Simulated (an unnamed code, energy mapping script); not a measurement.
# MnAu: energy mapping under PBE, part 3 of 3

How strongly do the moments of MnAu couple under PBE? The plan is to run several orders and fit a Heisenberg model.

PBE; plane waves, collinear spin, no spin–orbit coupling.

So far. Step 9 (Run 7 (parallel; cell D, 6 atoms)): The run ends ferromagnetic. For each magnetic atom its energy differs from the parallel run of the first cell by 0.27 meV, an error that one common reference would have brought in. Step 10 (Order 8: uncompensated ++−, cell D of 6 atoms): The run ends ferrimagnetic, 20.37 meV a magnetic atom below the parallel order of its cell (energies taken at zero occupation width, not the printed F).

In doubt: warnings of the run leave room for a lower electronic state (step 11), so energies may not be the lowest and differences between runs may mislead.

## 11. Order 9: parallel, cell E of 6 atoms

The parallel order again, as the reference for this cell.

This run holds the same structure in another cell (a 4.536 → 3.208 Å, b 4.536 → 3.208 Å, c 5.556 → 9.623 Å, γ 120.0 → 90.0°).

input.yaml reads:

```yaml
crystal:
  lattice:
    - [3.20775807, 0.0, 0.0]
    - [0.0, 3.20775807, 0.0]
    - [0.0, 0.0, 9.62327421]
  atoms:
    - { symbol: Mn, position: [0.5, 0.5, 0.166666667], spin: 3.5 }
    - { symbol: Mn, position: [0.5, 0.5, 0.5], spin: 3.5 }
    - { symbol: Mn, position: [0.5, 0.5, 0.833333333], spin: 3.5 }
    - { symbol: Au, position: [0.0, 0.0, 0.0] }
    - { symbol: Au, position: [0.0, 0.0, 0.333333333] }
    - { symbol: Au, position: [0.0, 0.0, 0.666666667] }
magnetization:
  spin_polarized: true
kpoints:
  mp_grid: { grid: [12, 12, 4] }
hamiltonian:
  xc: pbe
scf:
  occupations: { method: fermi_dirac, width: 0.1 }
output:
  eigenvalues: true
```

Launch:

```console
dft run input.yaml --threads 4 --pin off --max-ram 8192MiB --backend cpu --events-out ev --progress --plain --runs-dir out
```

Numbers of over 12 decimals in the logs are rounded to 6 here.

The log of the run:

```text
[...]
Crystal: 6 atoms, lattice volume = 99.021 Å³
Basis set: ecut = 420 eV, 1897 PW (Γ)
Bands: 68, of which v1, the nominal top of the filled ones, is band 51 counted from 1 (50 counted from 0)
Symmetry: 48 space group operations
[...]
k-points: 84 of 576
[...]
Starting moments: Σ|m| = 10.5 μB on 3 of 6 sites
[...]
k-point 0 ↑: bands = [... 47 lower, 14.9976, 15.0461, 15.0461, 15.2613, 15.2613, 15.4637, 15.4637, 15.9371, ... 13 higher]
  k-point 1 ↑: bands = [... 47 lower, 15.0666, 15.1960, 15.2713, 15.2713, 15.2812, 15.3156, 15.6396, 15.8356, ... 13 higher]
  k-point 2 ↑: bands = [... 47 lower, 15.1222, 15.1222, 15.2528, 15.2554, 15.5801, 15.5801, 15.5801, 15.5801, ... 13 higher]
  k-point 83 ↓: bands = [... 47 lower, 16.6466, 18.8575, 18.8575, 19.6417, 19.6417, 19.6710, 19.6710, 20.2244, ... 13 higher]
[key lines of the parts left out:]
SCF converged after 12 iterations
Magnetization: 12.3358 μB (57.1679 up, 44.8321 down)
Free energy (F): -51144.536141 eV
Fermi energy:    17.459713 eV
```

Elapsed: 25 s, on 4 threads of Arm Neoverse V1, shared host; peak memory 1 GiB; 97 s of CPU time.

The run ends ferromagnetic. For each magnetic atom its energy differs from the parallel run of the first cell by 0.00 meV, an error that one common reference would have brought in.

## 12. Order 10: uncompensated ++−, cell E of 6 atoms

This order reverses 1.33 of the 6 neighbours at 3.21 Å, 5.33 of the 12 neighbours at 4.54 Å and 5.33 of the 8 neighbours at 5.56 Å, counted for an average magnetic atom.

input.yaml: that of step 11 with these lines changed.

```diff
@@ -8,3 +8,3 @@
     - { symbol: Mn, position: [0.5, 0.5, 0.5], spin: 3.5 }
-    - { symbol: Mn, position: [0.5, 0.5, 0.833333333], spin: 3.5 }
+    - { symbol: Mn, position: [0.5, 0.5, 0.833333333], spin: -3.5 }
     - { symbol: Au, position: [0.0, 0.0, 0.0] }
```

The log of the run:

```text
[...]
Crystal: 6 atoms, lattice volume = 99.021 Å³
Basis set: ecut = 420 eV, 1897 PW (Γ)
Bands: 68, of which v1, the nominal top of the filled ones, is band 51 counted from 1 (50 counted from 0)
Symmetry: 16 space group operations
[...]
k-points: 84 of 576
[...]
Starting moments: Σ|m| = 10.5 μB on 3 of 6 sites
[...]
k-point 0 ↑: bands = [... 47 lower, 15.2607, 15.4644, 15.5673, 15.5673, 15.7785, 17.1718, 17.8835, 17.9667, ... 13 higher]
  k-point 1 ↑: bands = [... 47 lower, 15.2630, 15.4523, 15.5670, 15.5670, 15.7876, 16.3016, 17.9662, 18.5652, ... 13 higher]
  k-point 2 ↑: bands = [... 47 lower, 15.2775, 15.4408, 15.5668, 15.5668, 15.7682, 15.7962, 17.9657, 18.6207, ... 13 higher]
  k-point 83 ↓: bands = [... 47 lower, 16.4422, 16.5158, 16.5158, 18.8247, 19.0936, 19.0936, 19.3679, 19.6473, ... 13 higher]
[key lines of the parts left out:]
SCF converged after 14 iterations
Magnetization: 4.1151 μB (53.0575 up, 48.9425 down)
Free energy (F): -51144.730867 eV
Fermi energy:    17.452246 eV
```

The job ended after 29 s (4 threads; peak memory 1 GiB; 1.9 min of CPU time).

The run ends ferrimagnetic, 66.87 meV a magnetic atom below the parallel order of its cell (energies taken at zero occupation width, not the printed F).

## 13. Mapping onto a Heisenberg model

Each energy difference is a sum of couplings weighted by the pairs that the order reverses. A few near shells are fitted to the differences by least squares. Energies are those extrapolated to zero occupation width, not the free energies F.

The orders side by side; each is measured from the parallel order in the same cell and on the same mesh:

| order | atoms | energy (meV a magnetic atom) | moments (μB) | moments kept as typed | opposed neighbours at 3.21, 4.54, 5.56 Å |
| --- | --- | --- | --- | --- | --- |
| parallel in cell A | 4 | 0.00 | 3.92 | yes | 0, 0, 0 |
| compensated +− in cell A | 4 | -105.41 | 3.93 | yes | 2, 8, 8 |
| parallel in cell B | 4 | 0.00 | 3.92 | yes | 0, 0, 0 |
| compensated +− in cell B | 4 | 87.09 | 3.90 | yes | 4, 8, 0 |
| parallel in cell C | 4 | 0.00 | 3.93 | yes | 0, 0, 0 |
| compensated +− in cell C | 4 | -100.34 | 3.92 | yes | 6, 0, 8 |
| parallel in cell D | 6 | 0.00 | 3.92 | yes | 0, 0, 0 |
| uncompensated ++− in cell D | 6 | -20.37 | 3.88 to 3.99 | yes | 4, 4, 4 |
| parallel in cell E | 6 | 0.00 | 3.92 | yes | 0, 0, 0 |
| uncompensated ++− in cell E | 6 | -66.87 | 3.92 | yes | 1.33, 5.33, 5.33 |

Couplings from the energies, with E = −Σ J e·e over ordered pairs:

| pair | distance (Å) | neighbours | J (meV) |
| --- | --- | --- | --- |
| Mn–Mn | 3.21 | 6 | 5.61 |
| Mn–Mn | 4.54 | 12 | 2.62 |
| Mn–Mn | 5.56 | 8 | -10.5 |
| Mn–Mn | 6.42 | 6 | -0.161 |

Adding the shell at 7.17 Å gives 4.7, 2.6, -11, 0.24 and 0.26 meV and a mean-field temperature of 676 K, an exact solve that tests nothing.

In mean field these couplings order at 648 K, at q = (0.50, 0.00, 0.00) in fractions of the conventional cell's reciprocal vectors, and give a Curie–Weiss temperature of -154 K.

## 14. Monte Carlo

Mean field ignores fluctuations and overstates the ordering temperature, so the model is also sampled. The heat capacity peaks where order sets in.

Classical unit spins with these couplings on 8×8×4 copies of a cell that holds the lowest order (512 spins), heat-bath sweeps, cooled from random directions, 1228 sweeps to settle and 3685 measured at each temperature, averaged over 4 runs.

| T (K) | order along the lowest pattern | net moment | heat capacity (k_B a spin) |
| --- | --- | --- | --- |
| 77.8 | 0.31 | 0.01 | 1.03 |
| 133 | 0.62 | 0.01 | 1.10 |
| 216 | 0.33 | 0.02 | 1.15 |
| 271 | 0.37 | 0.02 | 1.24 |
| 326 | 0.36 | 0.02 | 1.40 |
| 409 | 0.31 | 0.03 | 1.77 |
| 465 | 0.25 | 0.03 | 2.00 |
| 520 | 0.18 | 0.03 | 1.42 |
| 575 | 0.13 | 0.03 | 0.76 |
| 658 | 0.10 | 0.03 | 0.38 |
| 713 | 0.09 | 0.03 | 0.28 |

The smoothed heat capacity peaks at 455 K. The order column follows one pattern alone; equivalent domains or another pattern share the rest.

## 15. Summary of results

```
lowest order tried                    : compensated +− in cell A
largest fitted value, Mn–Mn at 5.56 Å : -10.5 meV
ordering temperature, mean field      : 648 K
heat-capacity peak, Monte Carlo       : 455 K
```

**Reading.** Of the orders tried, MnAu prefers the order “compensated +− in cell A” under PBE, with 2 of 6 neighbours at 3.21 Å, 8 of 12 neighbours at 4.54 Å and 8 of 8 neighbours at 5.56 Å opposed, and the heat capacity of the fitted model peaks near 455 K (Monte Carlo, classical spins). The largest fitted coupling is the Mn–Mn pair at 5.56 Å, antiferromagnetic at -11 meV. It also takes up the part of reversed shells that are not fitted, so neither its size nor its rank as a single path is established. The orders also reverse pairs at 7.17 Å, which are not fitted, so the fitted values hold their part too. With 5 differences for 4 couplings the fit misses by 2.7 meV at most, a small part of the spread. In the fitted orders moments change by up to 1.6 % against the parallel run of the same cell, so their size stays put. Every order is gapless on its mesh at this level. In a metal exchange reaches farther, and a short model of fixed moments is less apt. Monte Carlo puts the peak at 0.70 of the mean-field temperature, since mean field leaves out fluctuations. In tests on simple cubic and body-centred models such peaks lay 5 to 6 % under the bulk value. On cooling, the order along the one computed pattern stays at or under 0.62: the model settles in an equivalent domain, a degenerate mixture or another order.

[Logs and program files are shortened in this print: banners, set-up blocks, solver, clock and traceback lines can be left out without a mark of their own.]

[Logs are printed without paths, hosts, clocks, repeated set-up lines and the standing remarks that a program may print on its own settings, such as how far it seeks lower states.]

[Hosts, paths, dates, database ids (printed as entryN), source tags and the programs' standing remarks are cut or masked in the printed files.]

[Where a cell is said to come from a database of computed structures, the database is the Materials Project.]
